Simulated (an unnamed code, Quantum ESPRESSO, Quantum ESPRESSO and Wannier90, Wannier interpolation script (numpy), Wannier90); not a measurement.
# ZrAl3: spin Hall conductivity from Wannier functions

Aim: the intrinsic spin Hall conductivity of ZrAl3 and its change with filling.

Method: PBE, plane waves, spinors with spin–orbit coupling; Wannier interpolation, in Quantum ESPRESSO and Wannier90.

### Step 1. The starting structure

It takes space group Pm-3m (No. 221, cubic). The conventional cell has a = 4.082 Å, b = 4.082 Å, c = 4.082 Å, α = 90.00°, β = 90.00°, γ = 90.00°. Nearest to Zr lie 12 Al at 2.89 Å. Al has 4 Zr at 2.89 Å and 8 Al at 2.89 Å nearest. Farther neighbours are not listed.

The cell is taken from the Materials Project. The cell comes from a database of computed structures and need not be a phase that has been made.

### Step 2. SCF on spinors

A spin Hall current needs spin–orbit coupling here, so the states are spinors from the start. The run fixes the density and the energy scale for the windows of the Wannier step.

The input, scf.in:

```
&control
  calculation = 'scf', prefix = 'w', outdir = './tmp', pseudo_dir = './pseudo'
/
&system
  ibrav = 0, nat = 4, ntyp = 2
  ecutwfc = 50
  occupations = 'smearing', smearing = 'fd', degauss = 0.003675
  nbnd = 53
  noncolin = .true., lspinorb = .true.
/
&electrons
  conv_thr = 1e-09, mixing_beta = 0.4, mixing_mode = 'plain', electron_maxstep = 100
/
CELL_PARAMETERS angstrom
 4.08195981 0.00000000 0.00000000
 0.00000000 4.08195981 0.00000000
 0.00000000 0.00000000 4.08195981
ATOMIC_SPECIES
 Zr 1.0 Zr.upf
 Al 1.0 Al.upf
ATOMIC_POSITIONS crystal
 Zr 0.00000000 0.00000000 0.00000000
 Al 0.00000000 0.50000000 0.50000000
 Al 0.50000000 0.00000000 0.50000000
 Al 0.50000000 0.50000000 0.00000000
K_POINTS automatic
 4 4 4 0 0 0
```

Run with:

```console
$ OMP_NUM_THREADS=1 mpirun -n 4 pw.x -nk 4 -in scf.in > scf.out
```

Log:

```text
[excerpt: banner, timings and solver notes left out]
Program PWSCF v.7.5 starts
     bravais-lattice index     =            0
     lattice parameter (alat)  =       7.7138  a.u.
     unit-cell volume          =     458.9895 (a.u.)^3
     number of atoms/cell      =            4
     number of atomic types    =            2
     number of electrons       =        21.00
     number of Kohn-Sham states=           53
     kinetic-energy cutoff     =      50.0000  Ry
     charge density cutoff     =     200.0000  Ry
     scf convergence threshold =      1.0E-09
     mixing beta               =       0.4000
     number of iterations used =            8  plain     mixing
     Exchange-correlation= PBE
                           (   1   4   3   4   0   0   0)
     Non magnetic calculation with spin-orbit
     celldm(1)=   7.713786  celldm(2)=   0.000000  celldm(3)=   0.000000
     celldm(4)=   0.000000  celldm(5)=   0.000000  celldm(6)=   0.000000
     crystal axes: (cart. coord. in units of alat)
               a(1) = (   1.000000   0.000000   0.000000 )
               a(2) = (   0.000000   1.000000   0.000000 )
               a(3) = (   0.000000   0.000000   1.000000 )
     reciprocal axes: (cart. coord. in units 2 pi/alat)
               b(1) = (  1.000000  0.000000  0.000000 )
               b(2) = (  0.000000  1.000000  0.000000 )
               b(3) = (  0.000000  0.000000  1.000000 )
     PseudoPot. # 1 for Zr read from file:
     ./pseudo/Zr.upf
     Pseudo is Norm-conserving + core correction, Zval = 12.0
     Generated using ONCVPSP code by D. R. Hamann
     PseudoPot. # 2 for Al read from file:
     ./pseudo/Al.upf
     Pseudo is Norm-conserving + core correction, Zval =  3.0
     Generated using ONCVPSP code by D. R. Hamann
     atomic species   valence    mass     pseudopotential
     Zr               12.00     1.00000     Zr( 1.00)
     Al                3.00     1.00000     Al( 1.00)
     48 Sym. Ops., with inversion, found
   Cartesian axes
     site n.     atom                  positions (alat units)
         1        Zr     tau(   1) = (   0.0000000   0.0000000   0.0000000  )
         2        Al     tau(   2) = (   0.0000000   0.5000000   0.5000000  )
         3        Al     tau(   3) = (   0.5000000   0.0000000   0.5000000  )
         4        Al     tau(   4) = (   0.5000000   0.5000000   0.0000000  )
     number of k points=    10  Fermi-Dirac smearing, width (Ry)=  0.0037
                       cart. coord. in units 2pi/alat
[... cut ...]
     3.3927   3.3927   4.3763   4.3763   6.3986   6.3986   7.7731   7.7731
     7.9988   7.9988   8.2732   8.2732  10.2430  10.2430  12.6262  12.6262
    13.0232  13.0232  13.3189  13.3189  14.3242  14.3242  14.6489  14.6489
    16.2340  16.2340  16.8705  16.8705  17.9259  17.9259  18.2032  18.2032
    20.2408  20.2408  20.3715  20.3715  20.7335  20.7335  21.6496  21.6497
    22.5612  22.5612  23.2606  23.2606  25.2824
          k = 0.2500-0.5000-0.5000 (  2720 PWs)   bands (ev):
   -37.8788 -37.8788 -17.2251 -17.2251 -15.5099 -15.5099 -15.4847 -15.4847
     4.1665   4.1665   5.2712   5.2712   5.3191   5.3191   6.7822   6.7822
     8.3873   8.3873   8.5231   8.5231   8.5862   8.5862  12.4569  12.4569
    12.9040  12.9040  14.3693  14.3693  14.6281  14.6281  14.9758  14.9758
    15.0173  15.0173  18.1793  18.1793  18.5559  18.5559  18.5708  18.5708
    20.3006  20.3006  21.3938  21.3938  21.3991  21.3991  21.9032  21.9032
    24.1570  24.1570  24.3129  24.3141  24.4194
          k =-0.5000-0.5000-0.5000 (  2800 PWs)   bands (ev):
   -37.8781 -37.8781 -17.2324 -17.2324 -15.5065 -15.5065 -15.5065 -15.5065
     5.3993   5.3993   5.3993   5.3993   5.4086   5.4086   6.1587   6.1587
     7.8617   7.8617   8.0289   8.0289   8.0289   8.0289  11.7823  11.7823
    12.9852  12.9852  12.9852  12.9852  15.2338  15.2338  15.2338  15.2338
    15.3172  15.3172  21.1145  21.1145  21.1399  21.1399  21.1399  21.1399
    21.6891  21.6891  21.6891  21.6892  21.6896  21.6896  21.8033  21.8033
    21.8033  21.8033  23.6144  23.6144  23.6144
     the Fermi energy is    11.1614 ev
!    total energy              =    -115.28233823 Ry
     estimated scf accuracy    <          2.7E-10 Ry
     smearing contrib. (-TS)   =      -0.00126283 Ry
     internal energy E=F+TS    =    -115.28107540 Ry
     The total energy is F=E-TS. E is the sum of the following terms:
     one-electron contribution =     -27.77890367 Ry
     hartree contribution      =      22.51305848 Ry
     xc contribution           =     -26.72815496 Ry
     ewald contribution        =     -83.28707525 Ry
     convergence has been achieved in   8 iterations
     XML data file, charge density, pseudopotentials, collected wavefunctions
     Called by init_run:
     Called by electrons:
     Called by c_bands:
     Called by *egterg:
     Called by h_psi:
                                        0.00s GPU  (     134 calls)
     General routines
     Parallel routines
=------------------------------------------------------------------------------=
   JOB DONE.
=------------------------------------------------------------------------------=
=------------------------------------------------------------------------------=
   JOB DONE.
=------------------------------------------------------------------------------=
```

Wall time 15 s (4 MPI ranks of Arm Neoverse V1, shared host); 61 s of CPU time.

This step gave:

* Fermi energy: 11.16 eV

The run, held to time reversal, converged; its Fermi energy lies at 11.16 eV on this program's zero.

### Step 3. States along a path

A path that lies mostly off the mesh serves as the test of the interpolation.

The input, bands.in:

```
&control
  calculation = 'bands', prefix = 'w', outdir = './tmp', pseudo_dir = './pseudo', verbosity = 'low'
/
&system
  ibrav = 0, nat = 4, ntyp = 2
  ecutwfc = 50
  occupations = 'smearing', smearing = 'fd', degauss = 0.003675
  nbnd = 53
  noncolin = .true., lspinorb = .true.
/
&electrons
  conv_thr = 1e-09, mixing_beta = 0.4, mixing_mode = 'plain', electron_maxstep = 100, diago_full_acc = .true.
/
CELL_PARAMETERS angstrom
 4.08195981 0.00000000 0.00000000
 0.00000000 4.08195981 0.00000000
 0.00000000 0.00000000 4.08195981
ATOMIC_SPECIES
 Zr 1.0 Zr.upf
 Al 1.0 Al.upf
ATOMIC_POSITIONS crystal
 Zr 0.00000000 0.00000000 0.00000000
 Al 0.00000000 0.50000000 0.50000000
 Al 0.50000000 0.00000000 0.50000000
 Al 0.50000000 0.50000000 0.00000000
K_POINTS crystal_b
6
 0.00000000 0.00000000 0.00000000 10
 0.00000000 0.50000000 0.00000000 10
 0.50000000 0.50000000 0.00000000 10
 0.00000000 0.00000000 0.00000000 10
 0.50000000 0.50000000 0.50000000 10
 0.00000000 0.50000000 0.00000000 10
```

Run with:

```console
$ OMP_NUM_THREADS=1 mpirun -n 4 pw.x -nk 4 -in bands.in > bands.out
```

Log:

```text
[excerpt: banner, timings and solver notes left out]
[banner, memory and clock lines left out]
     bravais-lattice index     =            0
     lattice parameter (alat)  =       7.7138  a.u.
     unit-cell volume          =     458.9895 (a.u.)^3
     number of atoms/cell      =            4
     number of atomic types    =            2
     number of electrons       =        21.00
     number of Kohn-Sham states=           53
     kinetic-energy cutoff     =      50.0000  Ry
     charge density cutoff     =     200.0000  Ry
     Exchange-correlation= PBE
[...]
-37.8825 -37.8825 -17.2071 -17.2071 -15.4993 -15.4993 -15.4462 -15.4462
     2.6295   2.6295   3.1910   3.1910   8.2707   8.2707   8.3170   8.3170
     8.3211   8.3211  11.3553  11.3553  11.6322  11.6322  11.7719  11.7719
    11.8796  11.8796  12.1439  12.1439  12.4370  12.4370  15.0126  15.0126
    15.0466  15.0466  16.1179  16.1179  17.7118  17.7118  19.2098  19.2098
    19.3713  19.3713  20.3695  20.3695  20.4091  20.4091  21.1925  21.1925
    21.3262  21.3262  22.0473  22.0473  22.7848
     XML data file, pseudopotentials, collected wavefunctions
                                        0.00s GPU  (     764 calls)
                                        0.00s GPU  (     764 calls)
```

Run time: 79 s. Hardware: 4 MPI ranks.

### Step 4. Non-self-consistent run

This interface needs every point of a uniform mesh, without symmetry, and many empty states for the outer window.

The input, nscf.in:

```
&control
  calculation = 'nscf', prefix = 'w', outdir = './tmp', pseudo_dir = './pseudo', verbosity = 'low'
/
&system
  ibrav = 0, nat = 4, ntyp = 2
  ecutwfc = 50
  occupations = 'smearing', smearing = 'fd', degauss = 0.003675
  nbnd = 94
  noncolin = .true., lspinorb = .true.
  nosym = .true., noinv = .true.
/
&electrons
  conv_thr = 1e-09, mixing_beta = 0.4, mixing_mode = 'plain', electron_maxstep = 100, diago_full_acc = .true.
/
CELL_PARAMETERS angstrom
 4.08195981 0.00000000 0.00000000
 0.00000000 4.08195981 0.00000000
 0.00000000 0.00000000 4.08195981
ATOMIC_SPECIES
 Zr 1.0 Zr.upf
 Al 1.0 Al.upf
ATOMIC_POSITIONS crystal
 Zr 0.00000000 0.00000000 0.00000000
 Al 0.00000000 0.50000000 0.50000000
 Al 0.50000000 0.00000000 0.50000000
 Al 0.50000000 0.50000000 0.00000000
K_POINTS crystal
27
 0.0000000000 0.0000000000 0.0000000000 0.03703704
 0.0000000000 0.0000000000 0.3333333333 0.03703704
 0.0000000000 0.0000000000 0.6666666667 0.03703704
 ... (the rest of the uniform mesh)
```

Run with:

```console
$ OMP_NUM_THREADS=1 mpirun -n 4 pw.x -nk 4 -in nscf.in > nscf.out
```

Log:

```text
[excerpt: banner, timings and solver notes left out]
[banner, memory and clock lines left out]
     bravais-lattice index     =            0
     lattice parameter (alat)  =       7.7138  a.u.
     unit-cell volume          =     458.9895 (a.u.)^3
     number of atoms/cell      =            4
     number of atomic types    =            2
     number of electrons       =        21.00
     number of Kohn-Sham states=           94
     kinetic-energy cutoff     =      50.0000  Ry
     charge density cutoff     =     200.0000  Ry
[...]
25.7300  25.7300  25.9387  25.9387  26.6961  26.6961  26.7056  26.7056
    29.1751  29.1751  29.1867  29.1867  29.1935  29.1935  29.6916  29.6916
    29.6949  29.6949  31.2090  31.2090  31.5205  31.5205  31.5273  31.5273
    32.8391  32.8391  33.0106  33.0106  34.9680  34.9680  36.7676  36.7676
    38.1129  38.1129  38.1431  38.1431  38.6775  38.6775
     the Fermi energy is    10.7996 ev
     (compare with:    11.1614 eV, computed in scf)
     XML data file, pseudopotentials, collected wavefunctions
                                        0.00s GPU  (     705 calls)
                                        0.00s GPU  (     705 calls)
```

Run time: 90 s. Hardware: 4 MPI ranks.

### Step 5. Overlaps, projections and spin matrices

Overlaps between neighbouring points give spreads and the position operator; the spin matrices serve the spin current.

The input, pw2wan.in:

```
&inputpp
  outdir = './tmp', prefix = 'w', seedname = 'w'
  write_mmn = .true., write_amn = .true., write_spn = .true., spn_formatted = .true.
/
```

Run with:

```console
$ OMP_NUM_THREADS=1 mpirun -n 4 pw2wannier90.x -in pw2wan.in > pw2wannier90.out
```

Log:

```text
[excerpt: banner, timings and solver notes left out]
[banner, memory and clock lines left out]
     Reading nscf_save data
     ./tmp/w.save/
     IMPORTANT: XC functional enforced from input :
     Exchange-correlation= PBE
                           (   1   4   3   4   0   0   0)
     Any further DFT definition will be discarded
     Please, verify this is what you really want
     Reading collected, re-writing distributed wavefunctions
      Spin CASE ( non-collinear )
  Wannier mode is: standalone
  -----------------
  *** Reading nnkp
  -----------------
[...]
0.000000    0.000000    0.000000  1  1  1    1.000000
[... cut ...]
  *** Compute  A projections
  Number of local k points =       27
  AMN calculated
  ---------------
  *** Compute  M
  ---------------
  Number of local k points =       27
  MMN calculated
  ------------------
  *** Compute  Spin
  ------------------
  Number of local k points =       27
  SPIN calculated
  *** Orbital terms are not computed
  *** SHC terms are not computed
  ----------------
  *** Write bands
  ----------------
  *** Plot info is not printed
  *** Parity info is not printed
  ------------
  *** Stop pp
  ------------
     Internal routines:
     Internal routines:
```

Run time: 15 s. Hardware: 4 MPI ranks; 58 s of CPU time.

### Step 6. Wannier90

The subspace is chosen for smoothness across the zone with the frozen states kept; with no localisation steps the functions are the projections of the trial orbitals on that subspace.

The input, w.win:

```
num_wann = 42
num_bands = 86
exclude_bands = 1-8
dis_win_max = 37.49
dis_froz_max = 13.16
dis_num_iter = 100
dis_conv_tol = 1e-7
dis_mix_ratio = 0.8
num_iter = 0
conv_tol = 1e-6
conv_window = 4
num_print_cycles = 50
guiding_centres = true
spinors = true
spn_formatted = true
write_u_matrices = true
begin projections
f=0.000000,0.000000,0.000000:s;p;d
f=0.000000,0.500000,0.500000:s;p
f=0.500000,0.000000,0.500000:s;p
f=0.500000,0.500000,0.000000:s;p
end projections
begin unit_cell_cart
ang
 4.08195981 0.00000000 0.00000000
 0.00000000 4.08195981 0.00000000
 0.00000000 0.00000000 4.08195981
end unit_cell_cart
begin atoms_frac
Zr 0.00000000 0.00000000 0.00000000
Al 0.00000000 0.50000000 0.50000000
Al 0.50000000 0.00000000 0.50000000
Al 0.50000000 0.50000000 0.00000000
end atoms_frac
mp_grid = 3 3 3
begin kpoints
 0.0000000000 0.0000000000 0.0000000000
 0.0000000000 0.0000000000 0.3333333333
 0.0000000000 0.0000000000 0.6666666667
 ... (the rest of the uniform mesh)
end kpoints
```

Run with:

```console
$ OMP_NUM_THREADS=1 mpirun -n 4 wannier90.x w > wannier90.out
```

Log:

```text
[excerpt: banners, tables of k-points and intermediate centres left out]
                                    SYSTEM
                                    ------
                              Lattice Vectors (Ang)
                    a_1     4.081960   0.000000   0.000000
                    a_2     0.000000   4.081960   0.000000
                    a_3     0.000000   0.000000   4.081960
                   Unit Cell Volume:      68.01523  (Ang^3)
                        Reciprocal-Space Vectors (Ang^-1)
                    b_1     1.539257   0.000000   0.000000
                    b_2     0.000000   1.539257   0.000000
                    b_3     0.000000   0.000000   1.539257
 *----------------------------------------------------------------------------*
 |   Site       Fractional Coordinate          Cartesian Coordinate (Ang)     |
 +----------------------------------------------------------------------------+
 | zr   1   0.00000   0.00000   0.00000   |    0.00000   0.00000   0.00000    |
 | al   1   0.00000   0.50000   0.50000   |    0.00000   2.04098   2.04098    |
 | al   2   0.50000   0.00000   0.50000   |    2.04098   0.00000   2.04098    |
 | al   3   0.50000   0.50000   0.00000   |    2.04098   2.04098   0.00000    |
 *----------------------------------------------------------------------------*
[... cut ...]
  WF centre and spread   24  (  0.000000,  2.040980,  2.040980 )     2.04550877
  WF centre and spread   25  (  0.000000,  2.040980,  2.040980 )     1.78834963
  WF centre and spread   26  (  0.000000,  2.040980,  2.040980 )     1.78834963
  WF centre and spread   27  (  2.040980,  0.000000,  2.040980 )     1.72513286
  WF centre and spread   28  (  2.040980, -0.000000,  2.040980 )     1.72513287
  WF centre and spread   29  (  2.040980, -0.000000,  2.040980 )     1.78834961
  WF centre and spread   30  (  2.040980, -0.000000,  2.040980 )     1.78834961
  WF centre and spread   31  (  2.040980,  0.000000,  2.040980 )     1.78834963
  WF centre and spread   32  (  2.040980, -0.000000,  2.040980 )     1.78834963
  WF centre and spread   33  (  2.040980,  0.000000,  2.040980 )     2.04550877
  WF centre and spread   34  (  2.040980, -0.000000,  2.040980 )     2.04550877
  WF centre and spread   35  (  2.040980,  2.040980, -0.000000 )     1.72513286
  WF centre and spread   36  (  2.040980,  2.040980,  0.000000 )     1.72513286
  WF centre and spread   37  (  2.040980,  2.040980,  0.000000 )     2.04550875
  WF centre and spread   38  (  2.040980,  2.040980,  0.000000 )     2.04550875
  WF centre and spread   39  (  2.040980,  2.040980, -0.000000 )     1.78834962
  WF centre and spread   40  (  2.040980,  2.040980,  0.000000 )     1.78834962
  WF centre and spread   41  (  2.040980,  2.040980, -0.000000 )     1.78834962
  WF centre and spread   42  (  2.040980,  2.040980,  0.000000 )     1.78834962
  Sum of centres and spreads ( 32.655679, 32.655679, 32.655678 )    85.95627178
         Spreads (Ang^2)       Omega I      =    50.251116490
        ================       Omega D      =     0.000058041
                               Omega OD     =    35.705097289
    Final Spread (Ang^2)       Omega Total  =    85.956271821
 Writing checkpoint file w.chk... done
 *---------------------------------------------------------------------------*
 |                               PLOTTING                                    |
 *---------------------------------------------------------------------------*
 *===========================================================================*
 *===========================================================================*
 All done: wannier90 exiting
```

Wannier90's subspace iteration was stopped at its cap, which is common practice; the check of the interpolation is the first test of the model.

This step gave:

- gauge-invariant spread: 50.25 Å²
- diagonal spread: 5.80e-5 Å²
- off-diagonal spread: 35.71 Å²
- total spread: 85.96 Å²

(Part 1 of 2 ends here.)

[Logs and program files are shortened in this print: banners, set-up blocks, solver, clock and traceback lines can be left out without a mark of their own.]

[Logs are printed without paths, hosts, clocks, repeated set-up lines and the standing remarks that a program may print on its own settings, such as how far it seeks lower states.]

[Hosts, paths, dates, database ids (printed as entryN), source tags and the programs' standing remarks are cut or masked in the printed files.]

[Where a cell is said to come from a database of computed structures, the database is the Materials Project.]

[Lattice constants of own cells that a recipe calls measured were typed without a cited source.]
